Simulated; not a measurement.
# MgO (Fm-3m): band gap by G0W0 on HSE06

Wanted: the fundamental gap of MgO (Fm-3m) with a many-body correction, and what it costs.

Method: HSE06, then G0W0 on it, plane waves, PAW.

**The experiments to reproduce.**

- Gap 7.83 eV: literature experimental gap; bulk crystal (quoted in “Electronic structure of alkaline earth and post-transition metal oxides”, 2009, arxiv:0908.1581).

Report form: the programs' logs are mostly left out.

In doubt: masses and optical values from hybrid runs of this build are listed as unsure (step 3), which bears on the screening that GW takes from such a start.

### Step 1. The structure

Symmetry: Fm-3m, No. 225, cubic system. Conventional cell: a = 4.194 Å, b = 4.194 Å, c = 4.194 Å, α = 90.00°, β = 90.00°, γ = 90.00°. Mg has 6 O at 2.10 Å nearest. Nearest to O lie 6 Mg at 2.10 Å. Farther neighbours and most contacts between anions are not listed.

The cell and positions are those that the Materials Project relaxed with its own functionals (PBE, PBE+U or r2SCAN), kept fixed.

### Step 2. The starting point: HSE06

The screened hybrid is the usual rung above semilocal functionals: a quarter of exact exchange, cut off beyond a few ångström.

This step: DFT, HSE06, plane waves, PAW; PAW set soft_1.

The input, input.yaml:

```yaml
crystal:
  lattice:
    - [0.0, 2.0970013927, 2.0970013927]
    - [2.0970013927, 0.0, 2.0970013927]
    - [2.0970013927, 2.0970013927, 0.0]
  atoms:
    - { symbol: Mg, position: [0.0, 0.0, 0.0] }
    - { symbol: O, position: [0.5, 0.5, 0.5] }
kpoints:
  mp_grid: { grid: [6, 6, 6] }
  band_path:
    path:
      - [0.0, 0.0, 0.0]
      - [0.5, 0.0, 0.5]
      - [0.625, 0.25, 0.625]
      - [0.375, 0.375, 0.75]
      - [0.5, 0.5, 0.5]
      - [0.5, 0.25, 0.75]
    npoints: 1
hamiltonian:
  xc: hse06
  pseudopotentials: { kind: paw, paw: { folder: soft_1 } }
scf:
  occupations: { method: fixed }
  n_extra_bands: 4
output:
  eigenvalues: true
```

Launch:

```sh
dft run input.yaml --threads 4 --pin off --max-ram 138240MiB --backend cuda --events-out ev --progress --plain --runs-dir out --devices 1 --max-vram 26GiB
```

Run time: 8.2 s. Hardware: 1 × NVIDIA H100 80GB HBM3 (shared by 3 runs) with 4 threads of AMD EPYC 7R13 (Zen 3), shared host; peak memory 0.99 GiB; 9.6 s of CPU time.

Numbers from this step:

| Item | Value |
| --- | --- |
| gap | 6.625 eV |
| valence top at | Γ |
| conduction bottom at | Γ |
| least direct gap | 6.625 eV |
| exact-exchange fraction | 0.25 |

The gap is direct, at Γ.

### Step 3. G0W0 on the 8×8×8 mesh

G0W0 replaces the xc potential by the self-energy, built once from these orbitals. Only a window of levels is corrected, while the sums run over the empty bands that the input names. This step takes PAW set soft_1 files.

This step: G0W0 on HSE06, plane waves, PAW; PAW set soft_1.

input.yaml, the sections that differ from step 2:

```yaml
kpoints:
  mp_grid: { grid: [8, 8, 8] }
scf:
  occupations: { method: fixed }
gw:
  n_empty_bands: 146
  ecut_chi: 230.0
  qp_bands: [v2, c2]
  qp_kpoints: band_edges
  screening: { model: contour_deformation }
# crystal, hamiltonian: as in step 2
# output: removed
```

Elapsed: 27 s, on 1 × NVIDIA H100 80GB HBM3 (shared by 3 runs) with 4 threads; peak memory 1.3 GiB.

This step gave:

```yaml
bands_summed: 154
rpa_eps_infinity_on_this_mesh_eigenvalues: 2.622, 2.622, 2.622
plane_waves_in_the_screening_matrix: 137
q_points_in_the_mesh: 512
g0w0_gap_on_the_mesh: 8.272 eV
k_of_the_valence_top: 0, 0, 0
k_of_the_conduction_bottom: 0, 0, 0
starting_gap_on_the_mesh: 6.624 eV
z_at_the_valence_top: 0.8188
z_at_the_conduction_bottom: 0.8686
least_direct_g0w0_gap_on_the_computed_points: 8.272 eV
```

The gap on the mesh goes from 6.62 eV to 8.27 eV, a correction of +1.65 eV. Between the two edge states, bare exchange in place of the xc potential would open the gap by 8.76 eV, and correlation takes back 7.11 eV.

Limits: finite bands, cutoff and mesh. v1 is the top filled band, c1 the lowest empty one. Levels before and after the correction, in eV, zero at the valence-band top of each column:

```tsv
	conduction bottom	valence top
HSE06	6.62	0.00
G0W0	8.27	0.00
```

```tsv
	level	occupation	energy (eV)
HSE06	Γ v2-v1	2	0.000
HSE06	Γ c1	0	6.624
HSE06	Γ c2	0	17.854
G0W0	Γ v2-v1	2	0.000
G0W0	Γ c1	0	8.272
G0W0	Γ c2	0	19.379
```

The parts of the quasiparticle energy at the two band edges (eV; QP = start + Σx + Σc − Vxc):

```tsv
run	edge	start	Σx	Σc	Vxc	Z	QP
G0W0	valence top	6.96	-26.47	3.51	-22.17	0.82	6.16
G0W0	conduction bottom	13.58	-9.71	-3.60	-14.17	0.87	14.44
```

For a hybrid start, Vxc holds its share of exact exchange.

### Step 4. Outcome

- HSE06 gap: 6.63 eV, direct
- G0W0 gap on the mesh: 8.27 eV, from k = Γ to k = Γ
- GW settings: 8×8×8 mesh, 146 empty bands, screening to 230 eV, PAW set soft_1 files
- known limits: not at the basis limit

The correction moves the gap on the mesh from 6.62 eV to 8.27 eV (+1.65 eV): the valence edge shifts by −0.79 eV and the conduction edge by +0.85 eV on the run's own scale. Z is 0.82 and 0.87 at the edges, as usual for well-defined quasiparticles. The GW step took 27 s, about 3.3 times the 8.2 s of the HSE06 step. Bands and cutoff are finite, so the gap is not at the basis limit. The miss can reach some tenths of an eV and take either sign; the mesh is an error of its own. Against experiment, by G0W0@HSE06: the gap of 8.27 eV lies +0.44 eV from the measured 7.83 eV (kind not stated, quoted 2009). The calculation has static nuclei and no excitons; a measured gap holds zero-point and thermal motion, which mostly lowers it.

[Paths, hosts, dates, memory and timing lines, banners, echoed tables and standing remarks are left out of the program output.]

[Logs are printed without paths, hosts, clocks, repeated set-up lines and the standing remarks that a program may print on its own settings, such as how far it seeks lower states.]

[Runs of the session that timed out or met a known fault of the program may be left out.]

[Cells called generated may have been cut or substituted from an entry of the Crystallography Open Database or the Materials Project.]

[Hosts, paths, dates, database ids (printed as entryN), source tags and the programs' standing remarks are cut or masked in the printed files.]
